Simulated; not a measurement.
**Collinear magnetic orders of NaVS2**

Aim: find out whether NaVS2 carries moments, and which collinear order costs least.

Main program and level: unnamed code; PBEsol with U = 3.2 eV on V d; plane-wave spin-polarised DFT, collinear, PAW, self-consistent single point; PAW set soft_1.

## 1. Starting point

Symmetry: R3m, No. 160, trigonal system. Conventional cell: a = 3.346 Å, b = 3.346 Å, c = 21.020 Å, α = 90.00°, β = 90.00°, γ = 120.00°. Na has 6 S at 2.80 to 3.07 Å nearest. Nearest to V lie 6 S at 2.27 to 2.39 Å. Nearest to S lie 3 V at 2.27 Å and 3 Na at 3.07 Å. Nearest to S lie 3 V at 2.39 Å and 3 Na at 2.80 Å. Farther neighbours and most contacts between anions are not listed.

As a file:

```cif
data_structure
_symmetry_space_group_name_H-M 'R3m:H'
_symmetry_Int_Tables_number 160
_cell_length_a 3.3460
_cell_length_b 3.3460
_cell_length_c 21.0200
_cell_angle_alpha 90.000
_cell_angle_beta 90.000
_cell_angle_gamma 120.000
_cell_volume 203.81
loop_
_atom_site_label
_atom_site_type_symbol
_atom_site_symmetry_multiplicity
_atom_site_Wyckoff_symbol
_atom_site_fract_x
_atom_site_fract_y
_atom_site_fract_z
_atom_site_occupancy
Na1 Na 3 a 0.00000 0.00000 0.17000 1
V1 V 3 a 0.00000 0.00000 0.00000 1
S1 S 3 a 0.33333 0.66667 0.05667 1
S2 S 3 a 0.33333 0.66667 0.26667 1
```

## 2. Start 1: ferro +

The first start has every moment pointing the same way.

Input file input.yaml:

```yaml
crystal:
  lattice:
    - [1.673, 0.9659070004, 7.0066666667]
    - [-1.673, 0.9659070004, 7.0066666667]
    - [0.0, -1.9318140007, 7.0066666667]
  atoms:
    - { symbol: Na, position: [0.83, 0.83, 0.83] }
    - { symbol: V, position: [0.0, 0.0, 0.0], spin: 2.0 }
    - { symbol: S, position: [0.61, 0.61, 0.61] }
    - { symbol: S, position: [0.4, 0.4, 0.4] }
magnetization:
  spin_polarized: true
kpoints:
  mp_grid: { grid: [10, 10, 10] }
hamiltonian:
  xc: pbesol
  hubbard:
    sites: [{ species: V, l: d, u_eff: 3.2 }]
    projectors: ortho-atomic
  pseudopotentials: { kind: paw, paw: { folder: soft_1 }, xc_functional: pbe }
scf:
  occupations: { method: fermi_dirac, width: 0.05 }
checkpoint:
  write: ground.run
  compress: false
  write_wavefunctions: false
  write_every: 100000
output:
  write_density: true
  write_potential: true
  elf: true
  volumetric_format: npy
```

On the command line:

```
dft run input.yaml --threads 4 --pin off --max-ram 8192MiB --backend cpu --events-out ev --progress --plain --runs-dir out
```

Numbers of over 12 decimals in the logs are rounded to 6 here.

Log:

```text
basis.fft_grid_basis auto: the FFT boxes are laid along the combinations [[1, -1, 0], [0, 1, 0], [0, -1, 1]] of the cell's own vectors, 3.346, 7.268 and 3.346 Å long. The dense box has 24×50×24 points. Along the cell's own vectors, as sized, it would have 50×50×50, 4.34 times as many. Of the 6 symmetry operations that the crystal satisfies within crystal.symmetry.tolerance (time reversal apart; of a slab, those that  [...]
Engine: dft, x86_64-unknown-linux-gnu
Pseudopotentials: kind: paw
Pseudopotential: Na, paw, valence charge 9, recommended cutoff 420 eV (normal), soft_1/Na.paw
Pseudopotential: V, paw, valence charge 13, recommended cutoff 420 eV (normal), soft_1/V.paw
Pseudopotential: S, paw, valence charge 6, recommended cutoff 420 eV (normal), soft_1/S.paw
Functional definition: PBEsol
  exchange = pbesol_x
  correlation = pbesol_c
Crystal: 4 atoms, lattice volume = 67.935 Å³
Basis set: ecut = 420 eV, 1343 PW (Γ), FFT grids on a1−a2, a2, −a2+a3
Bands: 22, of which v1, the nominal top of the filled ones, is band 17 counted from 1 (16 counted from 0)
Symmetry: 6 space group operations
Space group: R3m (ITA 160), of the structure as read, at distance tolerance 4.1e-5 Å
Magnetic group: BNS 160.65 (UNI 1295), of the structure as read, at distance tolerance 4.1e-5 Å
k-points: 116 of 1000 (time reversal used)
Non-local potential: Na, projectors of the file, l = 0: 3, l = 1: 2, l = 2: 1
Non-local potential: V, projectors of the file, l = 0: 3, l = 1: 2, l = 2: 3, l = 3: 1
Non-local potential: S, projectors of the file, l = 0: 2, l = 1: 2, l = 2: 1
PAW form: soft (Blöchl's): semilocal exchange-correlation on the pseudo side does not see the compensation charge
PAW frozen core: Na, regenerated for the run's functional, and the local potential with it (the file was generated under x = pbe(κ = 0.804, μ = 0.219515), c = pbe(β = 0.066725))
PAW frozen core: V, regenerated for the run's functional, and the local potential with it (the file was generated under x = pbe(κ = 0.804, μ = 0.219515), c = pbe(β = 0.066725))
PAW frozen core: S, regenerated for the run's functional, and the local potential with it (the file was generated under x = pbe(κ = 0.804, μ = 0.219515), c = pbe(β = 0.066725))
PAW one-centre angular grid: Na, 110 points (default); XC on 64 Gauss nodes
PAW one-centre angular grid: V, 590 points (default); XC on 64 Gauss nodes
PAW one-centre angular grid: S, 110 points (default); XC on 64 Gauss nodes
Initial density: superposition of atomic densities (chi_scale 0.1, normalization cell, long waves kept (reshape's long-wave potential 0.34 eV rms))
Starting moments: Σ|m| = 2 μB on 1 of 4 sites
Initial wavefunctions: pseudopotential atomic-orbital guess
Functional: x = pbesol(κ = 0.804, μ = 0.123457), c = pbesol(β = 0.046)
SCF iter   1: F=—  HF=-6131.962020 eV  |F-HF|=—  |Δ(HF+E_count)|=         —  Δρ=2.99e-2 (↑2.99e-2 ↓2.85e-2)  dr2=2.20e0  dr2_m=1.33e-1  M=1.997 μB ∫|m|=2.265 μB  β_m=1.00  ethr=3.10e-3  ⟨swp⟩=6.1  Hψ=24996  notcnv=0
preconditioner: auto → Kerker (q_TF=auto, 2.431 Å⁻¹)  [metal: Δε(μ)=0.004 eV  Ē_g=8.083 eV  σ=0.050 eV  W_gap=0.02  n_scr=16 (ndim 8)  ℏωp=19.1 eV  f_vac=0.000  D(μ)=3.71/eV (n_scr^D=36)]
spin=Collinear: Kerker preconditioning applied to the charge; magnetization (m = ρ↑ − ρ↓) channel mixes plain (no charge-response kernel on spin).
SCF iter   2: F=—  HF=-6131.956669 eV  |F-HF|=—  |Δ(HF+E_count)|=   5.35e-3  Δρ=1.92e-2 (↑1.92e-2 ↓1.73e-2)  dr2=1.06e0  dr2_m=1.46e-2  M=2.000 μB ∫|m|=2.480 μB  β_m=1.00  ethr=3.10e-3  ⟨swp⟩=2.4  Hψ=8496  notcnv=0  defer=115
SCF iter   3: F=—  HF=-6131.788657 eV  |F-HF|=—  |Δ(HF+E_count)|=   1.68e-1  Δρ=7.12e-3 (↑7.12e-3 ↓6.74e-3)  dr2=3.03e-1  dr2_m=8.69e-4  M=2.000 μB ∫|m|=2.520 μB  β_m=1.00  ethr=3.10e-3  ⟨swp⟩=2.0  Hψ=8823  notcnv=0  defer=115
SCF iter   4: F=—  HF=-6131.788264 eV  |F-HF|=—  |Δ(HF+E_count)|=   3.92e-4  Δρ=5.72e-3 (↑5.72e-3 ↓5.57e-3)  dr2=8.97e-2  dr2_m=3.67e-4  M=2.000 μB ∫|m|=2.531 μB  β_m=1.00  ethr=8.92e-4  ⟨swp⟩=2.1  Hψ=8880  notcnv=0  defer=115
SCF iter   5: F=—  HF=-6131.800749 eV  |F-HF|=—  |Δ(HF+E_count)|=   1.25e-2  Δρ=2.56e-3 (↑2.56e-3 ↓2.08e-3)  dr2=8.89e-3  dr2_m=6.09e-4  M=2.000 μB ∫|m|=2.552 μB  β_m=1.00  ethr=2.64e-4  ⟨swp⟩=2.7  Hψ=10201  notcnv=0  defer=117
SCF iter   6: F=—  HF=-6131.825114 eV  |F-HF|=—  |Δ(HF+E_count)|=   2.44e-2  Δρ=1.91e-3 (↑1.91e-3 ↓1.52e-3)  dr2=5.77e-3  dr2_m=1.75e-4  M=2.000 μB ∫|m|=2.555 μB  β_m=1.00  ethr=2.62e-5  ⟨swp⟩=2.2  Hψ=7485  notcnv=0  defer=119
SCF iter   7: F=—  HF=-6131.842419 eV  |F-HF|=—  |Δ(HF+E_count)|=   1.73e-2  Δρ=2.84e-3 (↑2.84e-3 ↓5.92e-4)  dr2=1.02e-2  dr2_m=8.95e-4  M=2.000 μB ∫|m|=2.519 μB  β_m=0.30  ethr=1.70e-5  ⟨swp⟩=2.0  Hψ=9784  notcnv=0  defer=125
SCF iter   8: F=—  HF=-6131.850939 eV  |F-HF|=—  |Δ(HF+E_count)|=   8.52e-3  Δρ=1.47e-3 (↑1.47e-3 ↓4.51e-4)  dr2=1.75e-3  dr2_m=3.31e-4  M=2.000 μB ∫|m|=2.548 μB  β_m=1.00  ethr=1.70e-5  ⟨swp⟩=2.1  Hψ=8598  notcnv=0  defer=121
SCF iter   9: F=—  HF=-6131.858186 eV  |F-HF|=—  |Δ(HF+E_count)|=   7.25e-3  Δρ=1.68e-3 (↑1.68e-3 ↓6.91e-4)  dr2=4.24e-3  dr2_m=2.15e-4  M=2.000 μB ∫|m|=2.554 μB  β_m=1.00  ethr=5.16e-6  ⟨swp⟩=2.0  Hψ=6323  notcnv=0  defer=121
SCF iter  10: F=—  HF=-6131.862724 eV  |F-HF|=—  |Δ(HF+E_count)|=   4.54e-3  Δρ=6.75e-4 (↑3.82e-4 ↓6.75e-4)  dr2=6.23e-4  dr2_m=6.64e-5  M=2.000 μB ∫|m|=2.545 μB  β_m=0.30  ethr=5.16e-6  ⟨swp⟩=2.3  Hψ=8969  notcnv=0  defer=121
[...]
spin-set hold released at iteration 20 (site moments' squared step at or under half its running peak, from the soft ceiling on): the magnetisation degrees of freedom join the quasi-Newton model from the next iteration; the mixer history was flushed
[...]
SCF iter  26: F=—  HF=-6132.091770 eV  |F-HF|=—  |Δ(HF+E_count)|=   8.60e-6  Δρ=6.37e-5 (↑6.37e-5 ↓3.21e-5)  dr2=1.47e-5  dr2_m=3.17e-7  M=2.000 μB ∫|m|=2.148 μB  β_m=0.98  ethr=1.67e-7  ⟨swp⟩=1.8  Hψ=6174  notcnv=0  defer=156
SCF iter  27: F=—  HF=-6132.091769 eV  |F-HF|=—  |Δ(HF+E_count)|=   1.48e-6  Δρ=1.11e-5 (↑1.11e-5 ↓8.50e-6)  dr2=3.53e-7  dr2_m=2.71e-8  M=2.000 μB ∫|m|=2.148 μB  β_m=0.99  ethr=4.31e-8  ⟨swp⟩=2.1  Hψ=6208  notcnv=0  defer=156
iter 28 met the thresholds in force, and the SCF goes on: an eigenvalue changes by 1.11 meV, over its tolerance of 0.50 meV (output.eigenvalues, Limitations)
SCF iter  28: F=-6132.091769 eV  HF=-6132.091769 eV  |F-HF|=4.61e-8  |Δ(HF+E_count)|=   1.04e-7  Δρ=6.06e-6 (↑6.06e-6 ↓5.07e-6)  dr2=8.85e-8  dr2_m=1.43e-9  M=2.000 μB ∫|m|=2.148 μB  β_m=0.99  ethr=2.94e-10  ⟨swp⟩=4.8  Hψ=19183  notcnv=0
SCF iter  29: F=-6132.091769 eV  HF=-6132.091769 eV  |F-HF|=5.27e-9  |Δ(HF+E_count)|=  6.42e-10  Δρ=1.54e-6 (↑1.54e-6 ↓1.29e-6)  dr2=1.06e-8  dr2_m=4.98e-11  M=2.000 μB ∫|m|=2.148 μB  ethr=2.60e-10  ⟨swp⟩=1.0  Hψ=14377  notcnv=0
SCF 1 converged in 29 iterations: F = -6132.091769 eV  dr2 = 1.06e-8
  greatest PAW one-centre occupation: 1.000 electrons in one spin orbital (limit 2), on the V atom at site 1 (counted from 0), in its partial waves of l = 0
Symmetry: 2 space group operations
k-points: 282 of 1000 (time reversal used)
Initial density: read from a saved state, or passed on in memory by an earlier SCF of this step, an earlier step, the calling program or the single point that the run made first
Starting moments: Σ|m| = 2 μB on 1 of 4 sites; this step starts from the density that it was given
Initial wavefunctions: those read from a saved state, or passed on in memory by an earlier step or the calling program
iter 1 solved again at ethr=3.12e-11 eV; its pass at ethr=2.94e-6 eV (dr2=1.06e-8 eV) is discarded
SCF iter   1: F=—  HF=-6132.091769 eV  |F-HF|=—  |Δ(HF+E_count)|=         —  Δρ=1.55e-6 (↑1.55e-6 ↓1.30e-6)  dr2=1.06e-8  dr2_m=4.90e-11  M=2.000 μB ∫|m|=2.148 μB  ethr=3.12e-11  ⟨swp⟩=1.0  Hψ=71562  notcnv=0
preconditioner: auto → none  [insulator: Δε(μ)=0.367 eV  Ē_g=8.375 eV  σ=0.050 eV  W_gap=0.81  n_scr=16 (ndim 8)  ℏωp=19.1 eV  f_vac=0.041  D(μ)=0.01/eV (n_scr^D=0)  ε∞_Penn≈6.2]
SCF iter   2: F=—  HF=-6132.091769 eV  |F-HF|=—  |Δ(HF+E_count)|=   1.93e-7  Δρ=1.82e-5 (↑1.82e-5 ↓1.50e-5)  dr2=7.49e-7  dr2_m=1.70e-8  M=2.000 μB ∫|m|=2.148 μB  ethr=2.94e-6  ⟨swp⟩=1.0  Hψ=54215  notcnv=0
SCF iter   3: F=—  HF=-6132.091769 eV  |F-HF|=—  |Δ(HF+E_count)|=   4.16e-8  Δρ=3.84e-6 (↑3.84e-6 ↓2.80e-6)  dr2=5.22e-8  dr2_m=2.75e-9  M=2.000 μB ∫|m|=2.148 μB  ethr=2.94e-10  ⟨swp⟩=2.0  Hψ=29425  notcnv=0
SCF iter   4: F=-6132.091769 eV  HF=-6132.091769 eV  |F-HF|=1.75e-10  |Δ(HF+E_count)|=   1.53e-7  Δρ=3.71e-7 (↑3.71e-7 ↓2.66e-7)  dr2=3.03e-10  dr2_m=1.87e-11  M=2.000 μB ∫|m|=2.148 μB  ethr=1.93e-10  ⟨swp⟩=1.0  Hψ=27072  notcnv=0
an SCF along what the orbitals of the run's state read of its open shells (or to have them read: on a GPU, or by another smearing), with 4 of the crystal's symmetry operations given up (282 k-points in place of 116), reached no lower state that the run goes on to. This is no proof of a minimum
SCF converged after 29 iterations
an eigenvalue changed by more than its tolerance at an iteration that met the thresholds in force, so the SCF went on 1 time: the last check found none over its tolerance
Magnetization: 2.0000 μB (18.0000 up, 16.0000 down)
Absolute magnetization: 2.1484 μB (∫|ρ↑−ρ↓|, with the PAW one-centre terms)
Spin contamination: 0.0276 ħ² per cell (⟨S²⟩ above its minimum at these occupations)
Per-site moments (μB) at R_I (Å): [(0.00530148, 1.156521), (1.616781, 0.936175), (-0.020043, 0.936175), (-0.00857835, 0.984454)]
Free energy (F): -6132.091769 eV
Harris-Foulkes:  -6132.091769 eV  (|F-HF|=5.27e-9)
Internal energy: -6132.091564 eV  (E = F + TS)
E sigma→0 (E₀):  -6132.091666 eV
Entropy (-TS):   -0.000205 eV (-0.051 meV/atom)
Fermi energy:    8.942484 eV
--- Per-component energies (eV) ---
  E_band       = -404.967972
  E_kinetic    = 629.821723
  E_local      = -3304.958378  (includes V_loc(G=0)·N_el)
  E_nonlocal   = 432.593878
  E_hartree    = 1265.920929
  E_xc         = -330.678487
  E_vxc        = -362.590466  (∫ρ·V_xc dr)
  E_hubbard    = 2.130213  (on-site DFT+U / exact-exchange correction)
  E_vhub       = -1.633773  (the Hubbard potential's part of the band-sum identity)
  E_paw        = -2568.323961  (= ΣΔE_a)
  E_vpaw       = -330.040530  (= ΣTr[D̂ρ^β])
  E_aug_tail   = 0.001080  (compensation charges beyond the density's cutoff)
  E_ewald      = -2258.926833
  E_core_change = 0.328272  (= ΣΔE_core)
  E_smearing   = -0.000205  (= −TS)
  E_closure    = 0.000000  (closes the sum)
  Σ components = -6132.091769   (vs F -6132.091769, Δ=0.00e0)
--- Band table (eV; the first three rows and the last of 232) ---
  k-point 0 ↑: bands = [... 13 lower, 6.6792, 6.6792, 6.7957, 8.5369, 8.5369, 9.0155, 11.5997, 12.2950, ... 1 higher]
  k-point 1 ↑: bands = [... 13 lower, 6.3705, 6.4883, 7.0956, 8.0686, 8.6151, 9.1569, 11.6705, 11.9430, ... 1 higher]
  k-point 2 ↑: bands = [... 13 lower, 5.5041, 6.1447, 7.2493, 7.5239, 8.6370, 9.4450, 11.1881, 11.9434, ... 1 higher]
  k-point 115 ↓: bands = [... 13 lower, 5.8558, 8.5934, 8.5934, 10.9366, 10.9366, 10.9667, 12.1533, 13.2428, ... 1 higher]
Occupation matrices written to <dir>
```

The job ended after 71 s (4 threads of Intel Xeon Platinum 8488C (Sapphire Rapids), shared host; peak memory 2.3 GiB).

In the SCF lines HF is the Harris–Foulkes energy and dr2 the Hartree energy of the density residual, in eV; the loop may stop once dr2 is under the threshold and the program's other checks hold. Hψ counts applications of the Hamiltonian.

Site moment by atom:

```tsv
atom	site moment (μB)
Na1	0.01
V2	1.62
S3	-0.02
S4	-0.01
```

The run ends ferromagnetic, with moments up to 1.62 μB.

Spin density in the ac plane of the conventional cell at fractional y = 0.333, with atoms of Na and V and S within 0.2 Å of it.

Ten even steps from '0' (-0.22 × 1e-1 e/Å³) to '9' (9.92 × 1e-1 e/Å³), each cell a mean:
```
01110000000000
00000000000000
00000000000000
00000000000000
00000000000000
00000000000000
00000000000000
01110000000000
00000000000000
00000000000000
00000000000000
00000000000000
00000000000000
00000000000000
00000000000000
00000125899631
00000013565421
00000000000000
00000000000000
00000000000000
00000000000000
00000000000000
00000000000000
00000000000000
```
Columns run along a (3.3 Å), rows up along c (21.0 Å), edges of the conventional cell, whose origin can differ from the input's. Atoms in or near the plane, at fractional coordinates: Na at (0.67, 0.50), V at (0.67, 0.33), S at (0.67, 0.72), S at (0.67, 0.93).

Valence density in the ac plane of the conventional cell at fractional y = 0.333, with atoms of Na and V and S within 0.2 Å of it. It is the smooth field of the valence electrons, not physical close to the nuclei.

Ten steps, logarithmic in the rise over the least value, from '_' (0 e/Å³) to '@' (13 e/Å³), each cell a mean:
```
::::::::::::------====----::
::......::--======--======--
....____..::::----====----::
____..____________..________
____________________________
..______....::----------::::
::::....::--======--======--
::::::::::::----========----
::------::::..............::
----------::....______....::
..::::::....................
__________..::**%%@@@@##--..
____________..==**%%##++::..
..............____________..
----------::::::::::::::::::
::::::::::--==##%%@@%%##++--
::::::::::::==**##%%%%**==--
::--------::::..........::::
....::::......____________..
__......____________________
____________________________
....::......______________..
----------::....______....::
::--------::..............::
```
Columns run along a (3.3 Å), rows up along c (21.0 Å), edges of the conventional cell, whose origin can differ from the input's. Atoms in or near the plane, at fractional coordinates: Na at (0.67, 0.50), V at (0.67, 0.33), S at (0.67, 0.72), S at (0.67, 0.93).

ELF in the ac plane of the conventional cell at fractional y = 0.333, with atoms of Na and V and S within 0.2 Å of it. It is the smooth field of the valence electrons, not physical close to the nuclei.

Ten even steps from '0' (0.02) to '9' (0.83), each cell a mean:
```
32112467777775
74126997412699
42013689999997
00000013444321
00000013444321
42013789999997
73226997412699
22112467777775
33443321111122
89998741000136
57876420000013
01110025555531
01110013444420
56776431000123
88888752101136
34553235676642
34544334555532
88998752100246
56665431000124
00000000000000
00000000000000
56776421000023
89998641000135
33333221111122
```
Columns run along a (3.3 Å), rows up along c (21.0 Å), edges of the conventional cell, whose origin can differ from the input's. Atoms in or near the plane, at fractional coordinates: Na at (0.67, 0.50), V at (0.67, 0.33), S at (0.67, 0.72), S at (0.67, 0.93).

[end of part 1 of 2]

[Logs and program files are shortened in this print: banners, set-up blocks, solver, clock and traceback lines can be left out without a mark of their own.]

[Logs are printed without paths, hosts, clocks, repeated set-up lines and the standing remarks that a program may print on its own settings, such as how far it seeks lower states.]

[Hosts, paths, dates, database ids (printed as entryN), source tags and the programs' standing remarks are cut or masked in the printed files.]

[Where a cell is said to come from a database of computed structures, the database is the Materials Project.]
